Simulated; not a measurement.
# Bands by layer and vacuum level of the (111) face of fcc Ni (6-atom slab), part 2 of 2

Aim: the bands that angle-resolved photoemission would see on the (111) face of fcc Ni (6-atom slab), and the vacuum level.

What experiments report for this system:
- Work function, clean Ni(111): 5.27 eV (UPS secondary electron cut-off; sputtered and annealed single crystal). “Hybridization vs decoupling: influence of an h-BN interlayer on the physical properties of a lander-type molecule on Ni(111)”, 2020, pmc:7418096.
- Work function, clean Ni(111): 5.3 eV (earlier literature measurement; literature value cited for comparison). Quoted in “Quasi-free-standing monolayer hexagonal boron nitride on Ni”, 2018, arxiv:1810.08341.
- Work function, clean Ni(111): 5.35 eV (Literature experimental value quoted in the paper's theory part, without source or temperature). Quoted in “Observation of hydrogen-induced Dzyaloshinskii-Moriya interaction and reversible switching of magnetic chirality”, 2021, arxiv:2103.01166.

DFT, PBEsol, plane-wave PAW, scalar-relativistic; PAW set soft_1.

So far, work function, upper face (eV): step 3 (relaxing the atoms) 5.15; step 4 (bands by layer) 5.17.

## 5. Z+1 stand-in on atom 1

This step: DFT, PBEsol, plane-wave PAW, default files, scalar-relativistic.

System of this step: CuNi23. The cell holds 24 atoms: 1 Cu and 23 Ni. Its edges and angles: a = 4.984 Å, b = 4.984 Å, c = 23.173 Å, α = 90.0°, β = 90.0°, γ = 60.0°. It derives from Ni. Regions: L1, 4 atoms (1 Cu and 3 Ni); L2, 4 atoms (4 Ni); L3, 4 atoms (4 Ni); mid, 4 atoms (4 Ni); rest, 8 atoms (8 Ni). Vacuum lies along c.

An atom with a screened core hole acts much like the next element, so total energies with that element on different sites give core-level shifts. The cell is repeated 2×2×1 to part the stand-in from its images.

File input.yaml:

```yaml
crystal:
  lattice:
    - [4.983504746, 0.0, 0.0]
    - [2.491752373, 4.31584171, 0.0]
    - [0.0, 0.0, 23.1725364654]
  atoms:
    - { symbol: Cu, position: [0.0, 0.0, 0.7129884864], spin: 1.0 }
    - { symbol: Ni, position: [0.0, 0.5, 0.7129884864], spin: 1.0 }
    - { symbol: Ni, position: [0.5, 0.0, 0.7129884864], spin: 1.0 }
    - { symbol: Ni, position: [0.5, 0.5, 0.7129884864], spin: 1.0 }
    - { symbol: Ni, position: [0.1666666667, 0.1666666667, 0.6289462635], spin: 1.0 }
    - { symbol: Ni, position: [0.1666666667, 0.6666666667, 0.6289462635], spin: 1.0 }
    - { symbol: Ni, position: [0.6666666667, 0.1666666667, 0.6289462635], spin: 1.0 }
    - { symbol: Ni, position: [0.6666666667, 0.6666666667, 0.6289462635], spin: 1.0 }
    - { symbol: Ni, position: [0.3333333333, 0.3333333333, 0.543899107], spin: 1.0 }
    - { symbol: Ni, position: [0.3333333333, 0.8333333333, 0.543899107], spin: 1.0 }
    - { symbol: Ni, position: [0.8333333333, 0.3333333333, 0.543899107], spin: 1.0 }
    - { symbol: Ni, position: [0.8333333333, 0.8333333333, 0.543899107], spin: 1.0 }
    - { symbol: Ni, position: [0.0, 0.0, 0.456100893], spin: 1.0 }
    - { symbol: Ni, position: [0.0, 0.5, 0.456100893], spin: 1.0 }
    - { symbol: Ni, position: [0.5, 0.0, 0.456100893], spin: 1.0 }
    - { symbol: Ni, position: [0.5, 0.5, 0.456100893], spin: 1.0 }
    - { symbol: Ni, position: [0.1666666667, 0.1666666667, 0.3710537365], spin: 1.0 }
    - { symbol: Ni, position: [0.1666666667, 0.6666666667, 0.3710537365], spin: 1.0 }
    - { symbol: Ni, position: [0.6666666667, 0.1666666667, 0.3710537365], spin: 1.0 }
    - { symbol: Ni, position: [0.6666666667, 0.6666666667, 0.3710537365], spin: 1.0 }
    - { symbol: Ni, position: [0.3333333333, 0.3333333333, 0.2870115136], spin: 1.0 }
    - { symbol: Ni, position: [0.3333333333, 0.8333333333, 0.2870115136], spin: 1.0 }
    - { symbol: Ni, position: [0.8333333333, 0.3333333333, 0.2870115136], spin: 1.0 }
    - { symbol: Ni, position: [0.8333333333, 0.8333333333, 0.2870115136], spin: 1.0 }
magnetization:
  spin_polarized: true
kpoints:
  mp_grid: { grid: [12, 12, 1] }
scf:
  occupations: { method: fermi_dirac, width: 0.05 }
  n_extra_bands: 10
hamiltonian:
  xc: pbesol
  pseudopotentials: { kind: paw, paw: { folder: soft_1 }, xc_functional: pbe }
output:
  forces: true
  write_potential: true
  volumetric_format: []
efield:
  axis: 3
  dipole_correction: true
```

Command:

```
$ dft run input.yaml --threads 8 --pin off --max-ram 22528MiB --backend cpu --events-out ev --progress --plain --runs-dir out
```

The job ended after 0.09 s (8 threads of Arm Neoverse V2, shared host; peak memory 0.075 GiB).

The run ended with an error.

The program's message: “Error: inconsistent input (scf.n_extra_bands): n_bands = 227 cannot host the net starting moment |Σ_I m_I| = 24.0000 μB: with N_el = 433 the majority spin channel must hold (N_el + |M|)/2 = 228.5000 e …”

## 6. Z+1 stand-in on atom 5

System of this step: CuNi23. The cell holds 24 atoms: 23 Ni and 1 Cu. Its edges and angles: a = 4.984 Å, b = 4.984 Å, c = 23.173 Å, α = 90.0°, β = 90.0°, γ = 60.0°. It derives from Ni. Regions: L1, 4 atoms (4 Ni); L2, 4 atoms (1 Cu and 3 Ni); L3, 4 atoms (4 Ni); mid, 4 atoms (4 Ni); rest, 8 atoms (8 Ni). Vacuum lies along c.

The same swap on atom 5.

Changes to input.yaml since step 5:

```diff
@@ -6,3 +6,3 @@
   atoms:
-    - { symbol: Cu, position: [0.0, 0.0, 0.7129884864], spin: 1.0 }
+    - { symbol: Ni, position: [0.0, 0.0, 0.7129884864], spin: 1.0 }
     - { symbol: Ni, position: [0.0, 0.5, 0.7129884864], spin: 1.0 }
@@ -10,3 +10,3 @@
     - { symbol: Ni, position: [0.5, 0.5, 0.7129884864], spin: 1.0 }
-    - { symbol: Ni, position: [0.1666666667, 0.1666666667, 0.6289462635], spin: 1.0 }
+    - { symbol: Cu, position: [0.1666666667, 0.1666666667, 0.6289462635], spin: 1.0 }
     - { symbol: Ni, position: [0.1666666667, 0.6666666667, 0.6289462635], spin: 1.0 }
```

Run time: 0.09 s. Hardware: 8 threads; peak memory 0.075 GiB.

The run ended with an error.

The program's message: “Error: inconsistent input (scf.n_extra_bands): n_bands = 227 cannot host the net starting moment |Σ_I m_I| = 24.0000 μB: with N_el = 433 the majority spin channel must hold (N_el + |M|)/2 = 228.5000 e …”

## 7. Z+1 stand-in on atom 9

System of this step: CuNi23. The cell holds 24 atoms: 23 Ni and 1 Cu. Its edges and angles: a = 4.984 Å, b = 4.984 Å, c = 23.173 Å, α = 90.0°, β = 90.0°, γ = 60.0°. It derives from Ni. Regions: L1, 4 atoms (4 Ni); L2, 4 atoms (4 Ni); L3, 4 atoms (1 Cu and 3 Ni); mid, 4 atoms (4 Ni); rest, 8 atoms (8 Ni). Vacuum lies along c.

The same swap on atom 9.

Changes to input.yaml since step 6:

```diff
@@ -10,3 +10,3 @@
     - { symbol: Ni, position: [0.5, 0.5, 0.7129884864], spin: 1.0 }
-    - { symbol: Cu, position: [0.1666666667, 0.1666666667, 0.6289462635], spin: 1.0 }
+    - { symbol: Ni, position: [0.1666666667, 0.1666666667, 0.6289462635], spin: 1.0 }
     - { symbol: Ni, position: [0.1666666667, 0.6666666667, 0.6289462635], spin: 1.0 }
@@ -14,3 +14,3 @@
     - { symbol: Ni, position: [0.6666666667, 0.6666666667, 0.6289462635], spin: 1.0 }
-    - { symbol: Ni, position: [0.3333333333, 0.3333333333, 0.543899107], spin: 1.0 }
+    - { symbol: Cu, position: [0.3333333333, 0.3333333333, 0.543899107], spin: 1.0 }
     - { symbol: Ni, position: [0.3333333333, 0.8333333333, 0.543899107], spin: 1.0 }
```

It took 0.09 s on 8 threads; peak memory 0.075 GiB.

The run ended with an error.

The program's message: “Error: inconsistent input (scf.n_extra_bands): n_bands = 227 cannot host the net starting moment |Σ_I m_I| = 24.0000 μB: with N_el = 433 the majority spin channel must hold (N_el + |M|)/2 = 228.5000 e …”

## 8. Z+1 stand-in on atom 13

System of this step: CuNi23. The cell holds 24 atoms: 23 Ni and 1 Cu. Its edges and angles: a = 4.984 Å, b = 4.984 Å, c = 23.173 Å, α = 90.0°, β = 90.0°, γ = 60.0°. It derives from Ni. Regions: L1, 4 atoms (4 Ni); L2, 4 atoms (4 Ni); L3, 4 atoms (4 Ni); mid, 4 atoms (1 Cu and 3 Ni); rest, 8 atoms (8 Ni). Vacuum lies along c.

The same swap on atom 13.

Changes to input.yaml since step 7:

```diff
@@ -14,3 +14,3 @@
     - { symbol: Ni, position: [0.6666666667, 0.6666666667, 0.6289462635], spin: 1.0 }
-    - { symbol: Cu, position: [0.3333333333, 0.3333333333, 0.543899107], spin: 1.0 }
+    - { symbol: Ni, position: [0.3333333333, 0.3333333333, 0.543899107], spin: 1.0 }
     - { symbol: Ni, position: [0.3333333333, 0.8333333333, 0.543899107], spin: 1.0 }
@@ -18,3 +18,3 @@
     - { symbol: Ni, position: [0.8333333333, 0.8333333333, 0.543899107], spin: 1.0 }
-    - { symbol: Ni, position: [0.0, 0.0, 0.456100893], spin: 1.0 }
+    - { symbol: Cu, position: [0.0, 0.0, 0.456100893], spin: 1.0 }
     - { symbol: Ni, position: [0.0, 0.5, 0.456100893], spin: 1.0 }
```

Wall time 0.09 s (8 threads); peak memory 0.074 GiB.

The run ended with an error.

The program's message: “Error: inconsistent input (scf.n_extra_bands): n_bands = 227 cannot host the net starting moment |Σ_I m_I| = 24.0000 μB: with N_el = 433 the majority spin channel must hold (N_el + |M|)/2 = 228.5000 e …”

## 9. Summary of results

```json
{"work function": "5.17 eV", "Ni 3d centre of the filled part above −10 eV, from the plotted curve, layer 1": "-1.79 eV", "Ni 3d centre of the filled part above −10 eV, from the plotted curve, layer 3": "-2.09 eV", "Ni 3d centre of the filled part above −10 eV, from the plotted curve, middle": "-2.09 eV"}
```

What this shows: The Fermi level of the (111) face of fcc Ni (6-atom slab) lies 5.17 eV below the vacuum. Only the strongest levels a point were stored, too few to count surface states. At 21.2 eV the valence spectrum has its highest listed peak within 10.5 eV at 0.9 eV (Ni 3d). At 1486.7 eV the valence spectrum has its highest listed peak within 10.5 eV at 0.9 eV (Ni 3d). The shell named is the one with most of the intensity, cross sections included, not always the one with most states there. In the main run, from 1486.7 eV towards hard X-rays the Ni 4s share grows by 63 points, as its cross section falls more slowly with photon energy than those of the shells it gains on. Against experiment, the work function is 5.17 eV here and 5.27 eV measured (“Hybridization vs decoupling: influence of an h-BN interlayer on the physical properties of a lander-type molecule on Ni(111)”, 2020, pmc:7418096), 0.10 eV lower in the calculation. Papers on this face give 5.27 to 5.35 eV, so a single measurement carries that much doubt. The state is magnetic, reached from one typed start. Small or evenly spaced maxima in the DOS and spectra can be ripples of the k-mesh or the slab's few quantum-well levels. The slab's own atoms span 9.9 Å, so bulk bands appear as a few quantum-well levels, and states of the two faces can mix.

[Logs are printed without paths, hosts, clocks, repeated set-up lines and the standing remarks that a program may print on its own settings, such as how far it seeks lower states.]

[Hosts, paths, dates, database ids (printed as entryN), source tags and the programs' standing remarks are cut or masked in the printed files.]

[Maps of the electrostatic potential energy from the program leave out the sawtooth potential of an applied field or a dipole correction, so their vacuum need not be flat; work functions include it.]
